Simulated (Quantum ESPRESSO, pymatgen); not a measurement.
# CaF2 (fluorite): a ladder of relaxations against experiment, part 2 of 2

A determination of CaF2 (fluorite) (doi:10.1107/S1600576714003379, 2014; from the Crystallography Open Database) has the symmetry Fm-3m by its coordinates and, in the standard setting, a = 5.4632 Å, at 298 K. The entry comes from a compilation or from a paper whose title names another subject. Of 3 other database entries left by a screen for date, conditions and known doubts (one for each paper, copies merged, outliers from papers on other subjects dropped), 3 agree within 0.3 % on the edges; their volumes differ by -0.1 to 0.0 %. The calculations give a static lattice, without the thermal and zero-point expansion that the measured cell holds, so a cell somewhat smaller than measured can be the better one. The base settings aren't converged: a higher cutoff moves the PBE volume by +0.6 %. How near does each level of theory come, and at what cost?

Plane-wave DFT relaxations.

So far, conv a (Å): step 2 (PBE, the base run (Quantum ESPRESSO, GBRV 1.5 ultrasoft)) 5.50; step 3 (PBEsol) 5.41; step 4 (LDA) 5.32; step 5 (vdW-DF-cx) 5.44.

### Step 6. PBE, fixed cell

Level of this step: DFT, PBE, plane waves, GBRV 1.5 ultrasoft potentials, scalar-relativistic, no spin, ions relaxed in the starting cell, no thermal or zero-point expansion (Quantum ESPRESSO).

Holding the measured cell shows how hard the functional pushes on it.

Input file pw.in:

```
&control
  calculation = 'relax'
  pseudo_dir = './'
  outdir = './tmp'
  disk_io = 'none'
  tstress = .true.
  tprnfor = .true.
  forc_conv_thr = 3.89e-04
  etot_conv_thr = 1.0e-4
  nstep = 60
/
&system
  ibrav = 0
  nat = 3
  ntyp = 2
  ecutwfc = 40
  ecutrho = 240
  occupations = 'smearing'
  smearing = 'fd'
  degauss = 0.00367
/
&electrons
  conv_thr = 1.5e-08
  mixing_beta = 0.4
  electron_maxstep = 120
/
&ions
/
ATOMIC_SPECIES
  Ca 40.078 ca_pbe_v1.uspp.F.UPF
  F 18.998 f_pbe_v1.4.uspp.F.UPF
CELL_PARAMETERS angstrom
  0.00000000 2.73160450 2.73160450
  2.73160450 0.00000000 2.73160450
  2.73160450 2.73160450 0.00000000
ATOMIC_POSITIONS crystal
  Ca 0.00000000 0.00000000 0.00000000
  F 0.25000000 0.25000000 0.25000000
  F 0.75000000 0.75000000 0.75000000
K_POINTS automatic
  8 8 8 0 0 0
```

On the command line:

```console
$ OMP_NUM_THREADS=1 mpirun -n 4 pw.x -nk 4 -in pw.in > pw.x.log
```

Output:

```text
[banner, memory and clock lines left out]
Program PWSCF v.7.5 starts

          URL

     Message from routine setup:
     using ibrav=0 with symmetry is DISCOURAGED, use correct ibrav instead

     G-vector sticks info

     bravais-lattice index     =            0
     lattice parameter (alat)  =       7.3001  a.u.
     unit-cell volume          =     275.0933 (a.u.)^3
     number of atoms/cell      =            3
[...]
End of BFGS Geometry Optimization

     Final energy             =    -172.7088328268 Ry
Begin final coordinates

ATOMIC_POSITIONS (crystal)
Ca               0.0000000000        0.0000000000        0.0000000000
F                0.2500000000        0.2500000000        0.2500000000
F                0.7500000000        0.7500000000        0.7500000000
End final coordinates

     Message from routine punch:
     Nothing written, as per user request (disk_io='none')

     [... timings left out ...]
[key lines of the parts left out:]
!    total energy              =    -172.70883283 Ry
the Fermi energy is     9.0475 ev
convergence has been achieved in  11 iterations
```

It took 3.9 s on 4 MPI ranks of Intel Xeon Platinum 8488C (Sapphire Rapids), shared host; peak memory 0.29 GiB; 14 s of CPU time.

Fixed cell: the pressure is +1.7 GPa, so this level wants a larger cell.

### Step 7. rev-vdW-DF2

rev-vdW-DF2 pairs the second vdW-DF kernel with a softer exchange; it runs on the PBE potentials.

pw.in, as its differences from that of step 6:

```diff
@@ -1,3 +1,3 @@
 &control
-  calculation = 'relax'
+  calculation = 'vc-relax'
   pseudo_dir = './'
@@ -20,2 +20,3 @@
   degauss = 0.00367
+  input_dft = 'vdw-df2-b86r'
 /
@@ -27,2 +28,5 @@
 &ions
+/
+&cell
+  press_conv_thr = 0.15
 /
```

Output:

```text
[banner, memory and clock lines left out]
Program PWSCF v.7.5 starts

          URL

     IMPORTANT: XC functional enforced from input :
     Exchange-correlation= VDW-DF2-B86R
                           (   1   4  26   0   2   0   0)
     Any further DFT definition will be discarded
     Please, verify this is what you really want

     Message from routine setup:
     using ibrav=0 with symmetry is DISCOURAGED, use correct ibrav instead

[...]
Message from routine punch:
     Nothing written, as per user request (disk_io='none')

     [... timings left out ...]
Note: The following floating-point exceptions are signalling: IEEE_UNDERFLOW_FLAG IEEE_DENORMAL
Note: The following floating-point exceptions are signalling: IEEE_UNDERFLOW_FLAG IEEE_DENORMAL
Note: The following floating-point exceptions are signalling: IEEE_UNDERFLOW_FLAG IEEE_DENORMAL
Note: The following floating-point exceptions are signalling: IEEE_UNDERFLOW_FLAG IEEE_DENORMAL
[key lines of the parts left out:]
!    total energy              =    -172.79354420 Ry
the Fermi energy is     9.0311 ev
convergence has been achieved in  11 iterations
```

Elapsed: 33 s, on 4 MPI ranks; peak memory 0.41 GiB.

Conventional cell: a = 5.4527 Å (-0.19 %); volume 13.510 Å³ an atom.

rev-vdW-DF2: volume error -0.6 %, against +1.9 % for PBE; the edges move by 0.83 % at most.

### Step 8. PBE (QE, PseudoDojo)

Quantum ESPRESSO runs PBE again with another set of potentials, PseudoDojo 0.4.1 norm-conserving, and a cutoff of 1143 eV that wasn't tested.

pw.in, as its differences from that of step 7:

```diff
@@ -15,4 +15,4 @@
   ntyp = 2
-  ecutwfc = 40
-  ecutrho = 240
+  ecutwfc = 84
+  ecutrho = 336
   occupations = 'smearing'
@@ -20,3 +20,2 @@
   degauss = 0.00367
-  input_dft = 'vdw-df2-b86r'
 /
@@ -33,4 +32,4 @@
 ATOMIC_SPECIES
-  Ca 40.078 ca_pbe_v1.uspp.F.UPF
-  F 18.998 f_pbe_v1.4.uspp.F.UPF
+  Ca 40.078 Ca.upf
+  F 18.998 F.upf
 CELL_PARAMETERS angstrom
```

Output:

```text
[banner, memory and clock lines left out]
Program PWSCF v.7.5 starts

          URL

     Message from routine setup:
     using ibrav=0 with symmetry is DISCOURAGED, use correct ibrav instead

     G-vector sticks info

     bravais-lattice index     =            0
     lattice parameter (alat)  =       7.3001  a.u.
     unit-cell volume          =     275.0933 (a.u.)^3
     number of atoms/cell      =            3
[...]
Total force =     0.000000     Total SCF correction =     0.000000

     Computing stress (Cartesian axis) and pressure

          total   stress  (Ry/bohr**3)                   (kbar)     P=        0.11
[...]
0.00000000   0.00000077   0.00000000            0.00        0.11        0.00
  -0.00000000   0.00000000   0.00000077           -0.00        0.00        0.11

     Message from routine punch:
     Nothing written, as per user request (disk_io='none')

     [... timings left out ...]
[key lines of the parts left out:]
!    total energy              =    -176.57145468 Ry
the Fermi energy is     8.7060 ev
convergence has been achieved in  11 iterations
```

It took 31 s on 4 MPI ranks; peak memory 0.31 GiB.

Conventional cell: a = 5.5035 Å (+0.74 %); volume 13.891 Å³ an atom.

PBE (QE, PseudoDojo): volume error +2.2 %, against +1.9 % for PBE; the edges move by 0.09 % at most.

### Step 9. PBE-D3(BJ)

A dispersion term is added to PBE, to see how much it pulls the cell in.

pw.in, as its differences from that of step 8:

```diff
@@ -15,4 +15,4 @@
   ntyp = 2
-  ecutwfc = 84
-  ecutrho = 336
+  ecutwfc = 40
+  ecutrho = 240
   occupations = 'smearing'
@@ -20,2 +20,5 @@
   degauss = 0.00367
+  vdw_corr = 'dft-d3'
+  dftd3_version = 4
+  dftd3_threebody = .false.
 /
@@ -32,4 +35,4 @@
 ATOMIC_SPECIES
-  Ca 40.078 Ca.upf
-  F 18.998 F.upf
+  Ca 40.078 ca_pbe_v1.uspp.F.UPF
+  F 18.998 f_pbe_v1.4.uspp.F.UPF
 CELL_PARAMETERS angstrom
```

Output:

```text
[banner, memory and clock lines left out]
Program PWSCF v.7.5 starts

          URL

     Message from routine setup:
     using ibrav=0 with symmetry is DISCOURAGED, use correct ibrav instead

     G-vector sticks info

     bravais-lattice index     =            0
     lattice parameter (alat)  =       7.3001  a.u.
     unit-cell volume          =     275.0933 (a.u.)^3
     number of atoms/cell      =            3
[...]
0.00000000  -0.00000000  -0.00000021            0.00       -0.00       -0.03

     Message from routine punch:
     Nothing written, as per user request (disk_io='none')

     [... timings left out ...]
Note: The following floating-point exceptions are signalling: IEEE_UNDERFLOW_FLAG
Note: The following floating-point exceptions are signalling: IEEE_UNDERFLOW_FLAG
Note: The following floating-point exceptions are signalling: IEEE_UNDERFLOW_FLAG
Note: The following floating-point exceptions are signalling: IEEE_UNDERFLOW_FLAG
[key lines of the parts left out:]
!    total energy              =    -172.74332142 Ry
the Fermi energy is     9.0795 ev
convergence has been achieved in  11 iterations
```

Wall time 11 s (4 MPI ranks); peak memory 0.35 GiB.

Conventional cell: a = 5.4598 Å (-0.06 %); volume 13.563 Å³ an atom.

PBE-D3(BJ): volume error -0.2 %, against +1.9 % for PBE; the edges move by 0.70 % at most.

### Step 10. All runs together

| run | Δa (%) | ΔV (%) | wall time |
| --- | --- | --- | --- |
| PBE | +0.65 | +1.9 | 12 s |
| PBEsol | -0.90 | -2.7 | 10 s |
| LDA | -2.55 | -7.5 | 12 s |
| vdW-DF-cx | -0.39 | -1.2 | 33 s |
| rev-vdW-DF2 | -0.19 | -0.6 | 33 s |
| PBE (QE, PseudoDojo) | +0.74 | +2.2 | 31 s |
| PBE-D3(BJ) | -0.06 | -0.2 | 11 s |

Quantum ESPRESSO times are on 4 MPI ranks of Intel Xeon Platinum 8488C (Sapphire Rapids), shared host.

### Step 11. Outcome

```json
{
 "measured volume": "13.588 Å³ an atom",
 "range over the levels shown, base settings": "-7.5 to +1.9 %",
 "a, PBE-D3(BJ)": "5.4598 Å (measured 5.4632 Å)"
}
```

**Reading.** Among the levels shown here at base settings, second runs of a level in another program or with other potentials apart, nearest the measured volume is PBE-D3(BJ) (-0.2 %) and furthest LDA (-7.5 %). Thermal and zero-point motion add to the measured volume, from a few tenths of a percent in stiff or open networks to a few percent in soft salts, soft metals and crystals of the lightest elements, and a static lattice lacks it, so the fair target lies somewhat below the measured value, by an amount that wasn't calculated. The order among levels that lie close together is therefore not settled, and convergence was looked at for the base level at most. LDA and PBE bracket the measured volume, as they mostly do. Dispersion changes the volume by -2.1 points in PBE-D3(BJ). PBE (QE, PseudoDojo) lands +0.3 points from the PBE run with GBRV potentials; its own cutoff and mesh weren't tested, and the base cutoff isn't converged. A further PBE run with a higher cutoff moved an edge by 0.19 % and the volume by +0.6 %, so the base settings aren't converged to better than that, and agreement or rank within it isn't safe. Among the Quantum ESPRESSO levels shown, wall times run from 10 s (PBEsol) to 33 s (vdW-DF-cx); they depend on the number of relaxation steps and on a shared host as well as on the functional. The series held 8 more runs that this account leaves out, of which 2 used unsound settings on purpose. A further level at base settings is among them, so «nearest», «furthest» and the ranges hold for the levels shown alone.

[Logs are printed without paths, hosts, clocks, repeated set-up lines and the standing remarks that a program may print on its own settings, such as how far it seeks lower states.]

[Hosts, paths, dates, database ids (printed as entryN), source tags and the programs' standing remarks are cut or masked in the printed files.]

[Quantum ESPRESSO's closing line is left out.]
